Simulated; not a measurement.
## Angle-resolved view of monolayer CaHI

Aim: the bands that angle-resolved photoemission would see on monolayer CaHI, and the vacuum level.

Method: DFT, PBEsol, plane-wave PAW, default files, scalar-relativistic, in the first sound run; inputs show where later runs differ.

### 1. The starting structure

It takes space group P4/nmm (No. 129, tetragonal). Conventional cell: a = 4.071 Å, b = 4.071 Å, c = 8.941 Å, α = 90.00°, β = 90.00°, γ = 90.00°. I has 4 Ca at 3.23 Å nearest. Nearest to Ca lie 4 H at 2.49 Å and 4 I at 3.23 Å. Nearest to H lie 4 Ca at 2.49 Å. Farther neighbours and most contacts between anions are not listed.

### 2. The crystal that the slab is cut from

The crystal itself, as given and without relaxation, is the reference for what the surface changes.

Contents of input.yaml:

```yaml
crystal:
  lattice:
    - [4.071, 0.0, 0.0]
    - [0.0, 4.071, 0.0]
    - [0.0, 0.0, 8.941]
  atoms:
    - { symbol: I, position: [0.5, 0.0, 0.325] }
    - { symbol: I, position: [0.0, 0.5, 0.675] }
    - { symbol: Ca, position: [0.5, 0.0, 0.84] }
    - { symbol: Ca, position: [0.0, 0.5, 0.16] }
    - { symbol: H, position: [0.5, 0.5, 0.0] }
    - { symbol: H, position: [0.0, 0.0, 0.0] }
kpoints:
  mp_grid: { grid: [6, 6, 4] }
scf:
  occupations: { method: fermi_dirac, width: 0.02 }
  n_extra_bands: 4
hamiltonian:
  xc: pbesol
  pseudopotentials: { kind: paw }
output:
  forces: true
  stress: true
```

Started as:

```sh
$ dft run input.yaml --threads 2 --pin off --max-ram 4096MiB --backend cpu --events-out ev --progress --plain --runs-dir out
```

Numbers of over 12 decimals in the logs are rounded to 6 here.

What it wrote:

```text
scf.n_extra_bands = 4 over 28 filled bands (N_el = 56.0): the run solves 32 bands
Engine: dft, aarch64-unknown-linux-gnu
Pseudopotentials: kind: paw
Pseudopotential: I, paw, valence charge 17, recommended cutoff 420 eV (normal), I.paw
Pseudopotential: Ca, paw, valence charge 10, recommended cutoff 420 eV (normal), Ca.paw
Pseudopotential: H, paw, valence charge 1, recommended cutoff 420 eV (normal), H.paw
Functional definition: PBEsol
  exchange = pbesol_x
  correlation = pbesol_c
Crystal: 6 atoms, lattice volume = 148.180 Å³
Basis set: ecut = 420 eV, 2925 PW (Γ), exchange–correlation on 60×60×120 points (8 copies of the dense FFT grid, shifted against one another)
Bands: 32, of which v1, the nominal top of the filled ones, is band 28 counted from 1 (27 counted from 0)
Symmetry: 16 space group operations
Space group: P4/nmm (ITA 129), of the structure as read, at distance tolerance 5.3e-5 Å
k-points: 30 of 144
Non-local potential: I, projectors of the file, l = 0: 2, l = 1: 2, l = 2: 2, l = 3: 2
Non-local potential: Ca, projectors of the file, l = 0: 3, l = 1: 2, l = 2: 2
Non-local potential: H, projectors of the file, l = 0: 2, l = 1: 1
PAW form: soft (Blöchl's): semilocal exchange-correlation on the pseudo side does not see the compensation charge
PAW frozen core: I, regenerated for the run's functional, and the local potential with it (the file was generated under x = pbe(κ = 0.804, μ = 0.219515), c = pbe(β = 0.066725))
PAW frozen core: Ca, regenerated for the run's functional, and the local potential with it (the file was generated under x = pbe(κ = 0.804, μ = 0.219515), c = pbe(β = 0.066725))
PAW one-centre angular grid: I, 590 points (default); XC on 64 Gauss nodes
PAW one-centre angular grid: Ca, 110 points (default); XC on 64 Gauss nodes
PAW one-centre angular grid: H, 110 points (default); XC on 64 Gauss nodes
Initial density: superposition of atomic densities (neutral atoms: chi_scale 0, normalization atom), corrected by the library's trained network
Initial wavefunctions: pseudopotential atomic-orbital guess
Functional: x = pbesol(κ = 0.804, μ = 0.123457), c = pbesol(β = 0.046)
SCF iter   1: F=—  HF=-18489.963916 eV  |F-HF|=—  |Δ(HF+E_count)|=         —  Δρ=4.38e-3  dr2=2.56e-2  ethr=1.77e-3  ⟨swp⟩=11.8  Hψ=5598  notcnv=0
preconditioner: auto → Resta (q_TF=auto, 2.320 Å⁻¹)  ε∞=4.0  [insulator: Δε(μ)=3.171 eV  Ē_g=7.831 eV  σ=0.020 eV  W_gap=1.00  n_scr=38 (ndim 8)  ℏωp=13.6 eV  f_vac=0.018  D(μ)=0.00/eV (n_scr^D=0)  ε∞_Penn≈4.0]
SCF iter   2: F=—  HF=-18489.957424 eV  |F-HF|=—  |Δ(HF+E_count)|=   6.49e-3  Δρ=2.18e-3  dr2=6.80e-3  ethr=4.57e-5  ⟨swp⟩=2.9  Hψ=1547  notcnv=0
SCF iter   3: F=—  HF=-18489.956276 eV  |F-HF|=—  |Δ(HF+E_count)|=   1.15e-3  Δρ=3.03e-4  dr2=2.00e-4  ethr=1.21e-5  ⟨swp⟩=2.3  Hψ=1395  notcnv=0
SCF iter   4: F=—  HF=-18489.956268 eV  |F-HF|=—  |Δ(HF+E_count)|=   8.04e-6  Δρ=1.24e-4  dr2=2.16e-5  ethr=3.57e-7  ⟨swp⟩=2.2  Hψ=1784  notcnv=0
SCF iter   5: F=—  HF=-18489.956320 eV  |F-HF|=—  |Δ(HF+E_count)|=   5.19e-5  Δρ=2.77e-5  dr2=1.70e-6  ethr=3.85e-8  ⟨swp⟩=2.0  Hψ=1210  notcnv=0
SCF iter   6: F=—  HF=-18489.956322 eV  |F-HF|=—  |Δ(HF+E_count)|=   1.33e-6  Δρ=8.35e-6  dr2=1.12e-7  ethr=3.04e-9  ⟨swp⟩=2.1  Hψ=1442  notcnv=0
SCF iter   7: F=-18489.956322 eV  HF=-18489.956322 eV  |F-HF|=4.34e-9  |Δ(HF+E_count)|=   9.05e-8  Δρ=2.63e-6  dr2=1.23e-8  ethr=1.79e-10  ⟨swp⟩=4.1  Hψ=3251  notcnv=0
SCF 1 converged in 7 iterations: F = -18489.956322 eV  dr2 = 1.23e-8
  greatest PAW one-centre occupation: 0.999 electrons in one spin orbital (limit 2), on the I atom at site 1 (counted from 0), in its partial waves of l = 2
SCF converged after 7 iterations
Free energy (F): -18489.956322 eV
Harris-Foulkes:  -18489.956322 eV  (|F-HF|=4.34e-9)
Internal energy: -18489.956322 eV  (E = F + TS)
E sigma→0 (E₀):  -18489.956322 eV
Fermi energy:    6.576929 eV
--- Per-component energies (eV) ---
  E_band       = -1070.806764
  E_kinetic    = 956.819079
  E_local      = -5565.591078  (includes V_loc(G=0)·N_el)
  E_nonlocal   = -45.837797
  E_hartree    = 2584.768506
  E_xc         = -542.745424
  E_vxc        = -619.343451  (∫ρ·V_xc dr)
  E_paw        = -11148.361843  (= ΣΔE_a)
  E_vpaw       = -966.391376  (= ΣTr[D̂ρ^β])
  E_aug_tail   = -0.002162  (compensation charges beyond the density's cutoff)
  E_ewald      = -4730.067476
  E_core_change = 1.061873  (= ΣΔE_core)
  E_smearing   = -0.000000  (= −TS)
  E_closure    = 0.000000  (closes the sum)
  Σ components = -18489.956322   (vs F -18489.956322, Δ=0.00e0)
--- Forces (eV/Å), atoms counted from 1 ---
  atom   1  I      0.00000000     0.00000000    -0.04591911
  atom   2  I      0.00000000     0.00000000     0.04591911
  atom   3  Ca     0.00000000     0.00000000     0.85414425
  atom   4  Ca     0.00000000     0.00000000    -0.85414425
  atom   5  H      0.00000000     0.00000000     0.00000000
  atom   6  H      0.00000000     0.00000000    -0.00000000
  max |Σ_I F_I| component: 1.63e-19 eV/Å
--- Stress (GPa, compression-positive) ---
       -2.685218       0.000000       0.000000
        0.000000      -2.685218       0.000000
        0.000000       0.000000      -2.939356
  P = ⅓ Tr σ = -2.7699 GPa (-27.699 kbar)
```

Elapsed: 3.4 s, on 2 threads of Arm Neoverse V2, shared host; peak memory 0.44 GiB.

Numbers from this step:

```
free energy         : -18489.9563 eV
Fermi energy        : 6.577 eV
gap by band count   : 3.226 eV
symmetry operations : 16
pressure            : -2.770 GPa
```

Forces of up to 0.85 eV/Å remain, so this geometry is not at rest at this level. At -2.8 GPa the cell is away from the equilibrium volume of this level: left free, it would shrink.

### 3. Relaxing the atoms

System of this step: CaHI. The cell holds 6 atoms: 2 I, 2 Ca and 2 H. Cell: a = 4.071 Å, b = 4.071 Å, c = 20.812 Å, α = 90.0°, β = 90.0°, γ = 90.0°. It derives from CaHI. How the cell was made: sheets cut from a layered crystal; 1 sheet. Regions: L1, 1 atom (1 I); L2, 1 atom (1 Ca); L3, 2 atoms (2 H); rest, 2 atoms (1 Ca and 1 I). Vacuum lies along c.

Levels and vacuum steps follow bond lengths, so the atoms are relaxed first. A dispersion term is on.

Contents of input.yaml:

```yaml
crystal:
  lattice:
    - [4.071, 0.0, 0.0]
    - [0.0, 4.071, 0.0]
    - [0.0, 0.0, 20.81165]
  atoms:
    - { symbol: I, position: [0.5, 0.0, 0.639624922] }
    - { symbol: Ca, position: [0.0, 0.5, 0.568738423] }
    - { symbol: H, position: [0.5, 0.5, 0.5] }
    - { symbol: H, position: [0.0, 0.0, 0.5] }
    - { symbol: Ca, position: [0.5, 0.0, 0.431261577] }
    - { symbol: I, position: [0.0, 0.5, 0.360375078] }
kpoints:
  mp_grid: { grid: [6, 6, 1] }
scf:
  occupations: { method: fermi_dirac, width: 0.02 }
  n_extra_bands: 8
hamiltonian:
  xc: pbesol
  pseudopotentials: { kind: paw }
  dispersion: d3bj
output:
  forces: true
  write_potential: true
  volumetric_format: []
relax:
  f_tol: 0.03
  max_steps: 45
  cell: { fix: [c, alpha, beta] }
```

What it wrote:

```text
[...]
Crystal: 6 atoms, lattice volume = 344.912 Å³
Basis set: ecut = 420 eV, 6757 PW (Γ), exchange–correlation on 60×60×288 points (8 copies of the dense FFT grid, shifted against one another)
Bands: 36, of which v1, the nominal top of the filled ones, is band 28 counted from 1 (27 counted from 0)
Symmetry: 16 space group operations
[...]
k-points: 10 of 36
[...]
SCF iter   1: F=—  HF=-18490.856935 eV  |F-HF|=—  |Δ(HF+E_count)|=         —  Δρ=2.71e-3  dr2=2.29e-2  ethr=1.77e-3  ⟨swp⟩=17.6  Hψ=2737  notcnv=0  defer=2
[...]
SCF iter   7: F=-18490.853732 eV  HF=-18490.853732 eV  |F-HF|=4.79e-8  |Δ(HF+E_count)|=   9.16e-7  Δρ=2.48e-6  dr2=5.53e-8  ethr=1.79e-10  ⟨swp⟩=9.1  Hψ=2519  notcnv=0
SCF 1 converged in 7 iterations: F = -18490.853732 eV  dr2 = 5.53e-8
[...]
relax step   1: F+E_penalty+E_count = -18490.85373193 eV  Δ(F+E_penalty+E_count) = +0.000e0 eV  max|allowed force component| = 9.410e-1 eV/Å  Δτ_max = 0.0000 Å  P = -1.643 GPa  Ω = 344.912 Å³  fix = [c, alpha, beta]  reactions: c -1.464 GPa  (7 SCF iters, dr2 threshold 1.00e-7 eV, accepted)
Crystal: 6 atoms, lattice volume = 333.799 Å³
Basis set: ecut = 420 eV, 6533 PW (Γ), exchange–correlation on 60×60×288 points (8 copies of the dense FFT grid, shifted against one another)
[...]
iter 1 solved again at ethr=5.57e-5 eV; its pass at ethr=3.10e-3 eV (dr2=3.12e-2 eV) is discarded
[...]
SCF iter   6: F=-18491.174000 eV  HF=-18491.173999 eV  |F-HF|=3.44e-7  |Δ(HF+E_count)|=   5.11e-6  Δρ=7.50e-6  dr2=1.92e-7  ethr=1.07e-9  ⟨swp⟩=11.0  Hψ=2552  notcnv=0
SCF 2 converged in 6 iterations: F = -18491.174000 eV  dr2 = 1.92e-7
relax step   2: F+E_penalty+E_count = -18491.17399957 eV  Δ(F+E_penalty+E_count) = -3.203e-1 eV  max|allowed force component| = 3.236e-1 eV/Å  Δτ_max = 0.1949 Å  P = -1.118 GPa  Ω = 333.799 Å³  energy of the carried Pulay correction = +9.944e-4 eV  fix = [c, alpha, beta]  reactions: c -0.935 GPa  (6 SCF iters, dr2 threshold 6.00e-7 eV, accepted)
Crystal: 6 atoms, lattice volume = 323.453 Å³
Basis set: ecut = 420 eV, 6389 PW (Γ), exchange–correlation on 60×60×288 points (8 copies of the dense FFT grid, shifted against one another)
[...]
SCF iter   6: F=-18491.261285 eV  HF=-18491.261285 eV  |F-HF|=7.93e-8  |Δ(HF+E_count)|=   1.47e-6  Δρ=3.49e-6  dr2=5.67e-8  ethr=1.07e-9  ⟨swp⟩=10.7  Hψ=2480  notcnv=0
SCF 3 converged in 6 iterations: F = -18491.261285 eV  dr2 = 5.67e-8
relax step   3: F+E_penalty+E_count = -18491.26128509 eV  Δ(F+E_penalty+E_count) = -8.729e-2 eV  max|allowed force component| = 2.020e-1 eV/Å  Δτ_max = 0.0936 Å  P = -0.314 GPa  Ω = 323.453 Å³  energy of the carried Pulay correction = +1.950e-3 eV  fix = [c, alpha, beta]  reactions: c -0.259 GPa  (6 SCF iters, dr2 threshold 6.00e-7 eV, accepted)
[...]
relax step   4: F+E_penalty+E_count = -18491.27520445 eV  Δ(F+E_penalty+E_count) = -1.392e-2 eV  max|allowed force component| = 3.150e-2 eV/Å  Δτ_max = 0.0448 Å  P = +0.021 GPa  Ω = 320.014 Å³  energy of the carried Pulay correction = +2.274e-3 eV  fix = [c, alpha, beta]  reactions: c +0.072 GPa  (5 SCF iters, dr2 threshold 6.00e-7 eV, accepted)
[...]
relax step   5: F+E_penalty+E_count = -18491.27579796 eV  Δ(F+E_penalty+E_count) = -5.935e-4 eV  max|allowed force component| = 3.589e-3 eV/Å  Δτ_max = 0.0151 Å  P = -0.007 GPa  Ω = 319.452 Å³  energy of the carried Pulay correction = +2.327e-3 eV  fix = [c, alpha, beta]  reactions: c +0.007 GPa  (5 SCF iters, dr2 threshold 6.20e-8 eV, accepted)
Basis set: ecut = 420 eV, 6285 PW (Γ), exchange–correlation on 54×54×288 points (8 copies of the dense FFT grid, shifted against one another)
[...]
SCF iter   1: F=—  HF=-18491.273514 eV  |F-HF|=—  |Δ(HF+E_count)|=         —  Δρ=6.69e-5  dr2=2.22e-6  ethr=1.31e-5  ⟨swp⟩=4.1  Hψ=3403  notcnv=0
eigensolver tolerance schedule: the retry pair's looser diagonalisation over-reported the residual by 3304.32 of it (diagonalisation noise at an unbounded share of the residual, at the tolerance the schedule requests for it); recorded, not acted on — ethr = c·dr2/N_el stays at c = 1.0e-1
[...]
SCF iter   2: F=—  HF=-18491.273704 eV  |F-HF|=—  |Δ(HF+E_count)|=   1.90e-4  Δρ=3.22e-5  dr2=8.87e-7  ethr=3.97e-9  ⟨swp⟩=3.9  Hψ=852  notcnv=0
[...]
SCF iter   7: F=-18491.273705 eV  HF=-18491.273705 eV  |F-HF|=2.91e-11  |Δ(HF+E_count)|=  2.91e-11  Δρ=6.81e-8  dr2=1.21e-11  ethr=1.00e-12  ⟨swp⟩=9.2  Hψ=1909  notcnv=0
SCF 6 converged in 7 iterations: F = -18491.273705 eV  dr2 = 1.21e-11
relax step   6: F+E_penalty+E_count = -18491.27370530 eV  Δ(F+E_penalty+E_count) = +2.093e-3 eV  max|allowed force component| = 3.587e-3 eV/Å  Δτ_max = 0.0000 Å  P = -0.009 GPa  Ω = 319.452 Å³  fix = [c, alpha, beta]  reactions: c +0.006 GPa  stress off target by 1.70e-2 GPa on what of the cell is left free  SCF on the basis re-selected at this cell (its energy is not comparable with the rows above)  (7 SCF iters)
basis re-selected at this cell: Δ(F+E_penalty+E_count) = +2.093e-3 eV, ΔP = -0.003 GPa vs the last step (what re-selecting the basis moved, of the pressure what is left beyond the Pulay correction that the steps carried, after the strain that the cell walked since its last selection, with what the two solves' SCF thresholds leave and, on support functions, any second-order correction that the steps lacked; it is no measure of the basis error at this ecutwfc). The dense FFT grid was sized anew with the basis: this SCF ran on 27×27×144 points, the steps before it on 30×30×144, so part of this shift can come from that change (see relax.cell in the input reference). [rest of the remark cut]
SCF converged after 7 iterations
Free energy (F): -18491.273705 eV
[...]
Internal energy: -18491.273705 eV  (E = F + TS)
E sigma→0 (E₀):  -18491.273705 eV
Fermi energy:    0.545245 eV
[...]
--- Forces (eV/Å), atoms counted from 1 ---
  atom   1  I      0.00000000     0.00000000     0.00358651
  atom   2  Ca     0.00000000     0.00000000     0.00296882
  atom   3  H      0.00000000     0.00000000     0.00000000
  atom   4  H      0.00000000     0.00000000    -0.00000000
  atom   5  Ca     0.00000000     0.00000000    -0.00296882
  atom   6  I      0.00000000     0.00000000    -0.00358651
  max |Σ_I F_I| component: 4.34e-19 eV/Å
--- Stress (GPa, compression-positive) ---
       -0.017004       0.000000       0.000000
        0.000000      -0.017004       0.000000
        0.000000       0.000000       0.005966
  P = ⅓ Tr σ = -0.0093 GPa (-0.093 kbar)
--- Band table (eV; the first three rows and the last of 10) ---
  k-point 0: bands = [... 24 lower, -1.5215, -1.5215, -1.4925, -1.4925, 2.3996, 3.0200, 3.6422, 3.6422, ... 4 higher]
  k-point 1: bands = [... 24 lower, -1.8428, -1.4828, -1.4651, -1.4463, 2.7772, 2.8769, 3.4151, 3.4521, ... 4 higher]
  k-point 2: bands = [... 24 lower, -2.1181, -1.5755, -1.4008, -1.3650, 2.8035, 3.0466, 3.3016, 3.8971, ... 4 higher]
  k-point 9: bands = [... 24 lower, -2.6374, -2.6374, -2.4265, -2.4265, 2.5646, 2.5646, 4.0232, 4.0232, ... 4 higher]
--- Relaxed structure (5 steps of the walk, 5 accepted, 1 SCFs on fresh bases) ---
  F+E_penalty+E_count = -18491.27370530 eV   max|allowed force component| = 3.587e-3 eV/Å   (the final SCF, on the basis selected at the relaxed cell)
  cell:  # Å, volume = 319.4521 Å³
    - [3.917866, 0, 0.0]
    - [0, 3.917866, 0.0]
    - [0.0, 0.0, 20.81165]
  atoms:
    - { symbol: I, position: [0.5, 0, 0.631514] }
    - { symbol: Ca, position: [0, 0.5, 0.556802] }
    - { symbol: H, position: [0.5, 0.5, 0.5] }
    - { symbol: H, position: [0, 0, 0.5] }
    - { symbol: Ca, position: [0.5, 0, 0.443198] }
    - { symbol: I, position: [0, 0.5, 0.368486] }
```

Elapsed: 20 s, on 2 threads; peak memory 0.58 GiB; 38 s of CPU time.

Relaxation path:

```csv
step,energy less that of the first step (eV),largest force component (eV/Å),pressure (GPa),volume (Å³)
1,0.0000,0.9410,-1.64,344.91
2,-0.3203,0.3236,-1.12,333.80
3,-0.4076,0.2020,-0.31,323.45
4,-0.4215,0.0315,0.02,320.01
5,-0.4221,0.0036,-0.01,319.45
6*,-0.4200,0.0036,-0.01,319.45
```

Relaxation steps marked * repeat the geometry before them on a plane-wave basis chosen anew for their cell, so energy and pressure can jump there.

The run keeps the 16 symmetry operations that it works with, so distortions that break them were not tested.

```
cell as run  before  after  change
      a (Å)   4.071  3.918  -3.8 %
      b (Å)   4.071  3.918  -3.8 %
```

The atoms that moved most (Å, along periodic axes as changes of fractional coordinates times the final cell, across vacuum about the mean position):

| atom | dx | dy | dz | length |
| --- | --- | --- | --- | --- |
| Ca2 | 0.000 | 0.000 | -0.248 | 0.248 |
| Ca5 | 0.000 | 0.000 | 0.248 | 0.248 |
| I6 | 0.000 | 0.000 | 0.169 | 0.169 |
| I1 | 0.000 | 0.000 | -0.169 | 0.169 |

Final coordinates:

```xyz
6
Lattice="3.9179 0.0000 0.0000 0.0000 3.9179 0.0000 0.0000 0.0000 20.8117" Properties=species:S:1:pos:R:3
I     1.9589    0.0000   13.1428
Ca    0.0000    1.9589   11.5880
H     1.9589    1.9589   10.4058
H     0.0000    0.0000   10.4058
Ca    1.9589    0.0000    9.2237
I     0.0000    1.9589    7.6688
```

This step gave:

```yaml
free_energy: -18491.2737 eV
fermi_energy: 0.5452 eV
pressure: -0.009348 GPa
gap_on_the_k_mesh: 3.744 eV
ionisation_potential_upper_face: 6.443 eV
upper_vacuum_level_less_the_lowest_empty_level_kohn_sham_affinity: 2.699 eV
ionisation_potential_lower_face: 6.443 eV
```

The relaxation ends with a largest force component of 0.0036 eV/Å.

(Part 1 of 4 ends here.)

[Logs are printed without paths, hosts, clocks, repeated set-up lines and the standing remarks that a program may print on its own settings, such as how far it seeks lower states.]

[Hosts, paths, dates, database ids (printed as entryN), source tags and the programs' standing remarks are cut or masked in the printed files.]

[Maps of the electrostatic potential energy from the program leave out the sawtooth potential of an applied field or a dipole correction, so their vacuum need not be flat; work functions include it.]
